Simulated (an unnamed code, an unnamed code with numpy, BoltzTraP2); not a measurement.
## AgCl: Seebeck coefficient, 300 K against p-type doping, fitted and tested on a withheld row

System: AgCl, 1 Ag and 1 Cl in the cell, space group Pm-3m. Cell as run: a = 3.277, b = 3.277, c = 3.277 Å, angles 90.0, 90.0, 90.0°, 2 atoms. From the study “Carriers in AgCl”.

Method: DFT LDA, scalar-relativistic, plane waves, PAW (unnamed code). Settings shared by all rows: cutoff 420 eV. Semilocal functionals usually give gaps that are too small, and light masses that are too light along with them. Spin–orbit coupling is left out, which can shift and split bands of the heavier elements.

Boltzmann transport in rigid bands with a constant relaxation time, without phonon drag. Mean of the diagonal.

Computed values, one withheld:

| p-type doping (cm⁻³) | Seebeck coefficient, 300 K (μV/K) |
| --- | --- |
| 1.000e17 | 634.7 |
| 1.000e18 | 690.9 |
| 3.000e18 | 599.2 |
| 1.000e19 | 496.1 |
| 3.000e19 | ? |
| 1.000e20 | 301.1 |
| 3.000e20 | 213.8 |
| 1.000e21 | 133.1 |

Q: Fit the rows given and predict the Seebeck coefficient, 300 K at p-type doping = 3.000e19 cm⁻³.

**Law.** For a non-degenerate semiconductor the Seebeck coefficient moves by (k/e) ln 10 = 198 μV/K for each decade of carriers, a straight line in log10 n. Only rows with |S| over 200 μV/K (a picked bound, near the onset of degeneracy) and past any maximum of |S| are used. In symbols, S = c0 + c1 log10 n, with Seebeck coefficient, 300 K in μV/K.

**Fit.** Least squares on 4 rows: the means are 19.4885 for log10 n and 402.55 for the value; the sums about the means are Sxx = 2.50053 and Sxy = -483.082. So c1 = Sxy/Sxx = -193.192 and c0 = 402.55 − c1 × 19.4885 = 4167.57.

| p-type doping (cm⁻³) | log10 n | computed | fit | computed − fit |
| --- | --- | --- | --- | --- |
| 3.000e18 | 18.477 | 599.2 | 597.96 | 1.24 |
| 1.000e19 | 19 | 496.1 | 496.92 | -0.82 |
| 1.000e20 | 20 | 301.1 | 303.73 | -2.63 |
| 3.000e20 | 20.477 | 213.8 | 211.58 | 2.22 |

The slope is -193 μV/K a decade, 97 % of the non-degenerate 198.

**Prediction.** At p-type doping = 3.000e19 cm⁻³, log10 n = 19.477, so the law predicts 404.77 μV/K. The computed value is 402.2 μV/K, 2.57 below the prediction (0.6 % of it). The row lies between fitted rows, so this is an interpolation. The miss is 1.4 times the rms residual of the fit, 1.88.

Wall times in the study that this comes from, which may hold more runs than are used here (unnamed code, LDA, AgCl, 2 atoms, cutoff 420 eV), all on 2 threads of Arm Neoverse V2, shared host:

| run | k-mesh | dense mesh | runs | wall time |
| --- | --- | --- | --- | --- |
| SCF | 6×6×6 | – | 1 | 1 s |
| cell relaxation | 10×10×10 | – | 1 | 4.8 s |
| cell relaxation | 12×12×12 | – | 2 | 2.9 s each |
| SCF, dense-mesh levels and bands, from a saved state | 12×12×12 | 20×20×20 | 1 | 4.2 s |
| SCF and states at listed k-points, from a saved state | 12×12×12 | – | 1 | 2.8 s |

[Hosts, paths, dates, database ids (printed as entryN), source tags and the programs' standing remarks are cut or masked in the printed files.]
